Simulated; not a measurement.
# The substitutional impurity Al_Si in Sc2Si2O7 (C2/m) at charge −1, part 2 of 2

Wanted: the geometry of Al_Si at charge −1 in Sc2Si2O7 (C2/m), and the states that it brings. We take a cell of 88 host atoms with 1 Si taken out and 1 Al put in.

Plane-wave PAW DFT, LDA; relaxation and single points of a defect supercell at fixed charge in a uniform background.

So far: The structure; Geometry, LDA.

### Step 3. Single point

Level of this step: plane-wave PAW DFT, LDA; single point of a charged defect supercell on the structure relaxed with LDA.

The relaxed structure is kept and the sampling changed to a 2×2×2 shifted mesh. This run also reports how far each state near the gap is spread.

The sampling is now a 2×2×2 shifted mesh.

File qm1.point/input.yaml:

```yaml
crystal:
  checkpoint: "../qm1.relax.run"
  host: checkpoint
total_charge: -1
basis:
  ecutwfc: 420
  xc_grid: 2
hamiltonian:
  xc: lda
kpoints:
  mp_grid: { grid: [2, 2, 2], shift: [0.5, 0.5, 0.5] }
scf:
  occupations: { method: fermi_dirac, width: 0.01 }
  max_iter: 100
output:
  forces: true
  eigenvalues: true
  charged_corrections:
    epsilon: [[3.73, 0.0, 0.05], [0.0, 3.62, 0.0], [0.05, 0.0, 3.43]]
    static_epsilon: [[11.7, 0.0, -0.56], [0.0, 9.65, 0.0], [-0.56, 0.0, 9.06]]
    defect_position: [0.388141, 0.388141, 0.295989]
  eigenstates: { localisation: true }
  populations: true
  band_densities: [{ bands: [v1, v1] }, { bands: [c1, c1] }]
  write_density: true
  write_potential: true
  volumetric_format: npy
checkpoint:
  write: "../qm1.point.run"
  compress: false
  write_wavefunctions: false
  write_every: 100000
```

Run with:

```console
$ dft run input.yaml --threads 4 --pin off --max-ram 6594MiB --backend cpu --events-out ev --progress --plain --runs-dir out
```

Numbers of over 12 decimals in the logs are rounded to 6 here.

Log:

```text
[...]
crystal.checkpoint: the structure is that of <dir>, a `relax` run, at its step 7: its result, under lda at a charge of -1 e; 88 atoms read, 0 with a starting moment; no density is read with it (checkpoint.read); crystal.structure_sha256 for this input is
[...]
Crystal: 88 atoms, lattice volume = 980.026 Å³
Basis set: ecut = 420 eV, 19163 PW (Γ), exchange–correlation on 144×144×128 points (8 copies of the dense FFT grid, shifted against one another)
Bands: 376, of which v1, the nominal top of the filled ones, is band 288 counted from 1 (287 counted from 0)
Symmetry: 1 space group operations
[...]
k-points: 4 of 8 (time reversal used)
[...]
SCF iter   1: F=—  HF=-74301.223049 eV  |F-HF|=—  |Δ(HF+E_count)|=         —  Δρ=1.89e-2  dr2=3.04e0  ethr=1.77e-3  ⟨swp⟩=6.0  Hψ=6062  notcnv=0  defer=134
[...]
SCF iter  10: F=-74300.339671 eV  HF=-74300.339671 eV  |F-HF|=3.08e-8  |Δ(HF+E_count)|=   4.23e-8  Δρ=2.65e-6  dr2=5.29e-8  ethr=1.74e-11  ⟨swp⟩=8.0  Hψ=7950  notcnv=0
SCF 1 converged in 10 iterations: F = -74300.339671 eV  dr2 = 5.29e-8
[...]
SCF converged after 10 iterations
Free energy (F): -74300.339671 eV
[...]
Internal energy: -74300.339671 eV  (E = F + TS)
E sigma→0 (E₀):  -74300.339671 eV
Fermi energy:    8.576498 eV
[...]
--- Forces (eV/Å), atoms counted from 1 ---
  atom   1  Sc    -0.00168927     0.00169575     0.00484847
  atom   2  Sc     0.00576270    -0.00179147     0.00788774
  [... 1 atom left out ...]
  atom   4  Al     0.00616091    -0.02475820    -0.00687484
  atom   5  O     -0.00516594     0.00839138     0.00163887
  [... 2 atoms left out ...]
  atom   8  O     -0.00989598     0.00133227     0.00607039
  [... 1 atom left out ...]
  atom  10  O     -0.01184548     0.00012185    -0.00469898
  atom  11  O     -0.00659586     0.00700321     0.00548324
  atom  12  Sc     0.00102458     0.01218773     0.00600003
  atom  13  Sc     0.00536161    -0.01483894     0.00471639
  [... 42 atoms left out ...]
  atom  56  Sc     0.00544017     0.00810501    -0.00350881
  [... 12 atoms left out ...]
  atom  69  Si     0.00812368    -0.01251034     0.00984490
  [... 5 atoms left out ...]
  atom  75  O     -0.00841813     0.01097287     0.00281042
  [... 13 atoms left out ...]
  max |Σ_I F_I| component: 9.89e-5 eV/Å
[...]
F Makov-Payne    = n/a  (the rows are of the electrons' constant alone; dft place-levels tells what screens the charge)
[...]
--- Band table (eV) ---
[...]
[... further k-points left out ...]
--- Löwdin populations: 88 sites ---
  site symbol       q [e]
     0     Sc      9.7718
     1     Sc      9.7718
  [... 1 atom left out ...]
     3     Al      1.8226
     4      O      6.7326
  [... 2 atoms left out ...]
     7      O      6.7330
  [... 1 atom left out ...]
     9      O      6.7135
    10      O      6.7271
    11     Sc      9.7675
    12     Sc      9.7680
  [... 42 atoms left out ...]
    55     Sc      9.7727
  [... 12 atoms left out ...]
    68     Si      2.3798
  [... 5 atoms left out ...]
    74      O      6.8281
  [... 13 atoms left out ...]
  spilling = 0.007849 (of n_electrons = 576.000000)
--- Band densities, each state counted as filled ---
  window                                       electrons  max residual (eV)  cut levels
  bands: [v1, v1]                               2.000000             1.5e-9           0
  bands: [c1, c1]                               2.000000             1.8e-4           0
```

Elapsed: 2.3 min, on 4 threads of Arm Neoverse V2, shared host; peak memory 3.8 GiB; 9.1 min of CPU time.

Reading the cycles: dr2 is the Hartree energy of the density residual (eV), the measure of convergence; HF is the Harris–Foulkes estimate of the energy, which meets the free energy F at convergence.

Under LDA at a 2×2×2 shifted mesh the largest force component on this structure is 0.02 eV/Å.

States next to the filling edge at the first k-point, on the run's own zero (eigenstates.tsv). The participation number counts the atoms that a state is spread over, of 88; bands count from 0.

| spin | band | energy (eV) | occupation | participation | largest share on | share |
| --- | --- | --- | --- | --- | --- | --- |
| both | 282 | 6.000 | 2.00 | 13.2 | O87 | 0.18 |
| both | 283 | 6.005 | 2.00 | 17.3 | O75 | 0.18 |
| both | 284 | 6.042 | 2.00 | 11.6 | O75 | 0.23 |
| both | 285 | 6.050 | 2.00 | 17.6 | O21 | 0.16 |
| both | 286 | 6.141 | 2.00 | 23.9 | O11 | 0.11 |
| both | 287 | 6.360 | 2.00 | 5.5 | O10 | 0.31 |
| both | 288 | 10.849 | 0.00 | 20.3 | Sc67 | 0.10 |
| both | 289 | 10.998 | 0.00 | 21.9 | Sc34 | 0.08 |
| both | 290 | 11.009 | 0.00 | 19.7 | Sc24 | 0.10 |
| both | 291 | 11.044 | 0.00 | 23.1 | Sc79 | 0.09 |
| both | 292 | 11.223 | 0.00 | 17.7 | Sc67 | 0.12 |

Under LDA at the first k-point of a 2×2×2 shifted mesh, the highest filled state is spread over 5 of 88 atoms, and the lowest empty one, 4.49 eV above it, is spread over 20 of 88 atoms.

Valence electrons by atom (Löwdin), nearest atoms first, with the excess over far atoms of the same element, which can also hold differences between inequivalent host sites (the log counts sites from 0):

| atom | distance from the centre (Å) | electrons | excess |
| --- | --- | --- | --- |
| Al4 | 0.08 | 1.823 | - |
| O75 | 1.63 | 6.828 | 0.080 |
| O5 | 1.75 | 6.733 | -0.015 |
| O8 | 1.75 | 6.733 | -0.015 |
| O10 | 1.77 | 6.713 | -0.034 |
| O11 | 2.52 | 6.727 | -0.020 |
| Si69 | 3.19 | 2.380 | 0.009 |
| Sc13 | 3.25 | 9.768 | 0.001 |

Smooth density of the highest filled band in the ac plane at fractional y = 0.386, through the centre, with atoms of Sc and Al and Si within 0.45 Å of it.

Values in units of 1e-2 Å⁻³, 13 rows by 16 columns, each cell a mean:
```
0.0 0.0 0.2 0.1 0.1 0.0 0.0 0.1 0.0 0.0 0.0 0.0 0.0 0.0 0.0 0.0
0.0 0.0 0.0 0.0 0.1 0.1 0.1 0.0 0.0 0.0 0.0 0.0 0.0 0.0 0.0 0.0
0.0 0.0 0.0 0.0 0.0 0.0 0.0 0.0 0.0 0.0 0.0 0.0 0.0 0.0 0.0 0.0
0.0 0.0 0.0 0.0 0.0 0.0 0.0 0.0 0.0 0.0 0.0 0.0 0.0 0.0 0.0 0.0
0.0 0.0 0.0 0.0 0.0 0.0 0.0 0.0 0.0 0.0 0.0 0.0 0.0 0.0 0.0 0.0
0.0 0.0 0.0 0.0 0.0 0.0 0.0 0.0 0.0 0.0 0.0 0.0 0.0 0.0 0.0 0.0
0.0 0.0 0.1 0.0 0.0 0.0 0.0 0.1 0.0 0.0 0.0 0.0 0.0 0.0 0.0 0.0
0.0 0.0 0.1 0.1 0.0 0.1 0.1 0.1 0.0 0.0 0.0 0.0 0.0 0.0 0.0 0.0
0.0 0.0 0.0 0.1 0.0 0.1 0.0 0.0 0.0 0.0 0.0 0.0 0.0 0.0 0.0 0.0
0.0 0.0 0.0 0.0 0.0 0.1 0.1 0.2 0.1 0.0 0.0 0.0 0.0 0.0 0.0 0.0
0.0 0.0 0.0 0.0 0.4 2.2 0.5 0.8 0.4 0.0 0.0 0.0 0.0 0.0 0.0 0.0
0.0 0.0 0.0 0.1 1.7 4.2 0.8 0.2 0.2 0.1 0.0 0.0 0.0 0.0 0.0 0.0
0.0 0.0 0.1 0.3 0.8 0.9 0.2 0.0 0.1 0.0 0.0 0.0 0.0 0.0 0.0 0.0
```
Columns run along a (10.6 Å), rows up along c (9.3 Å). Atoms in or near the plane, at fractional coordinates: Sc at (0.16, 0.00), Al at (0.38, 0.30), Sc at (0.16, 0.50), Si at (0.39, 0.80), Sc at (0.65, 0.00), Si at (0.89, 0.30), Sc at (0.65, 0.50), Si at (0.88, 0.80).

Smooth density of the lowest empty band in the ac plane at fractional y = 0.386, through the centre, with atoms of Sc and Al and Si within 0.45 Å of it.

Ten steps, logarithmic in the rise over the least value, from '0' (0.000 Å⁻³) to '9' (0.056 Å⁻³), each cell a mean:
```
123454332211000135776443321000
100132012221100011355112221000
001233100122100001455311221000
001222210011000002344310011000
001122210000000001233210010000
000112110010000001222210011000
000122210011000001223220011000
000123321000000001234431000000
000145542000000001356542100000
000157741000000000267742000000
013358620000000012368610000000
125777532100000125777432100000
124565332210000124565332210000
111244111110000011133111221000
001243200100000000233200121000
001232200000000001233210011000
001122100000000001222210110000
000111100000000001122210121000
000111110000000001233321121100
000123220000000001345542000000
000134431000000001367753100000
000146641000000001379852000000
012247520000000134589821000000
124666432100000247998653210000
```
Columns run along a (10.6 Å), rows up along c (9.3 Å). Atoms in or near the plane, at fractional coordinates: Sc at (0.16, 0.00), Al at (0.38, 0.30), Sc at (0.16, 0.50), Si at (0.39, 0.80), Sc at (0.65, 0.00), Si at (0.89, 0.30), Sc at (0.65, 0.50), Si at (0.88, 0.80).

Valence density in the ac plane at fractional y = 0.386, through the centre, with atoms of Sc and Al and Si within 0.45 Å of it. It is the smooth field of the valence electrons, not physical close to the nuclei.

Ten steps, logarithmic in the rise over the least value, from '0' (0.0 e/Å³) to '9' (5.4 e/Å³), each cell a mean:
```
333688753321233334788743321233
433455545543345543455445543345
432122356654455532122456654455
321001345553344421001355553344
210001234442244310001234431234
210000123433343210000123443343
210000013454443210000013454433
100000123554332100000123554322
000012224554211000012224443211
001245533432100001245433332100
012588853221000112588742211000
223799863211011223799852211112
434699753321123334688743321233
543466555432234433455445543345
532123455543344432122356654455
321012345432233321001345553344
310001233321123210001234442244
210000112221233210000123443343
210000012333333210000013454443
100000123443322210000124554332
000011223443211100012234553211
001245433332100001355533332100
012578752211000012689752211000
223799852210011224799852110011
```
Columns run along a (10.6 Å), rows up along c (9.3 Å). Atoms in or near the plane, at fractional coordinates: Sc at (0.16, 0.00), Al at (0.38, 0.30), Sc at (0.16, 0.50), Si at (0.39, 0.80), Sc at (0.65, 0.00), Si at (0.89, 0.30), Sc at (0.65, 0.50), Si at (0.88, 0.80).

From the caveats of place-levels on the LDA run of this state at a 2×2×2 shifted mesh, each cut to its opening words:

- charge −1: how wide its charge is, is not read beside other atoms or cores, and a band state would take no correction
- charge −1: its displacements don't fall off away from the defect: farther atoms stand 0.026 Å off the host's places

### Step 4. What came out

| Item | Value |
| --- | --- |
| charge | −1 |
| total moment | none, the run has no spin polarisation |
| energy gained in the first finished relaxation of this state as set up | 2.22 eV, from the randomly displaced start |
| largest displacement from the ideal sites | 0.15 Å |
| neighbours of Al4 | O 1.71, O 1.74, O 1.74, O 1.74, O 2.44, Sc 3.19, Sc 3.19 Å |
| correction by place-levels, image charge and alignment (LDA) | 0.19 eV |
| move of Al4 off its site | 0.08 Å |
| highest filled state at the first k-point | spread over 5 of 88 atoms |
| lowest empty state at the first k-point | 4.49 eV above it, spread over 20 of 88 atoms |

What this shows: At charge −1 the cell relaxes by 2.22 eV from its start (a figure that depends in part on that start) in its first finished relaxation; after the last one (LDA) atoms stand up to 0.15 Å from the ideal sites; at the first k-point the highest filled state is spread over 5 of 88 atoms and the lowest empty one lies 4.49 eV above it. place-levels (LDA) holds charge −1 at 0 μB, and puts (0/−1) at 0.29 eV above the valence top, with a gap of 4.45 eV. The energy fell by 2.218 eV from the randomly displaced start; against the sites as typed, O10 ends farthest off, by 0.15 Å, once the mean shift is taken out. Limits: LDA makes the gap too small and tends to spread out bound carriers.

[Logs are printed without paths, hosts, clocks, repeated set-up lines and the standing remarks that a program may print on its own settings, such as how far it seeks lower states.]

[Hosts, paths, dates, database ids (printed as entryN), source tags and the programs' standing remarks are cut or masked in the printed files.]

[A defect's name tells the site on which it was built; relaxed atoms can leave that site.]

[For some hosts the program warned that the k-mesh of the response run may be too coarse for force constants and the static dielectric constant; such warnings are not shown here.]
